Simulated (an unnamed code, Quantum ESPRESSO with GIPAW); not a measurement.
# SrC2: working out the 87Sr quadrupolar coupling

A plane-wave PAW calculation (PBEsol, the unnamed code) gives this electric field gradient, in 10²¹ V/m² and Cartesian axes, at one Sr site of SrC2 (atom 1; SrC10; site symmetry 2):

```
     -0.5218        0.0000       -1.7763
      0.0000       -1.1477        0.0000
     -1.7763        0.0000        1.6696
```

87Sr has spin 9/2, Q = 0.305 barn and |γ|/2π = 1.8511 MHz/T. The cell is the C2/c form of a database entry, atoms relaxed, static and at 0 K. The PAW files were made for PBE.

**Task.** Find C_Q, η_Q and ν_Q, and the shift and width of the central transition under fast MAS at 11.7 T and 16.4 T.

1. The tensor is symmetric and traceless. Its eigenvalues, ordered by size, are V_xx = -1.1477, V_yy = -1.5132 and V_zz = 2.6610.

2. η_Q = (V_xx − V_yy)/V_zz = 0.137.

3. C_Q = eQV_zz/h. One unit of 10²¹ V/m² with one barn gives 24.18 MHz, so C_Q = 24.18 × 0.305 × 2.6610 = 19.624 MHz. A spectrum shows its size, not its sign.

4. ν_Q = 3C_Q/[2I(2I−1)] = 0.818 MHz in size, and P_Q = |C_Q|√(1 + η²/3) = 19.686 MHz.

5. The resonances lie at ν0 = 21.66 and 30.36 MHz, so ν_Q/ν0 is 0.038 at most and second order holds. The centre of gravity moves by δ_Q = −(3/40)(P_Q/ν0)² F × 10⁶ ppm, with F = [I(I+1) − 3/4]/[I²(2I−1)²] = 0.01852: -1148 ppm at 11.7 T and -584 ppm at 16.4 T.

6. Summing the second-order term over orientations gives a full width of 2556 ppm (55 kHz) and 1301 ppm (39 kHz). In ppm both fall as 1/B²: (11.7/16.4)² = 0.509. The spinning rate must pass the static width for this shape to show cleanly.

Cost of the run (unnamed code, SCF and fields at the nuclei, PBEsol, SrC2, 6 atoms, k-mesh 8×8×4, cutoff 420 eV): 3.9 s of wall time on 4 threads of Arm Neoverse V1, shared host.

[Banner, clock, file and message-heading lines were taken out of the pw.x and gipaw.x logs.]

[Logs are printed without paths, hosts, clocks, repeated set-up lines and the standing remarks that a program may print on its own settings, such as how far it seeks lower states.]

[Hosts, paths, dates, database ids (printed as entryN), source tags and the programs' standing remarks are cut or masked in the printed files.]

[This study's Quantum ESPRESSO runs used a patched development version (8.0dev).]
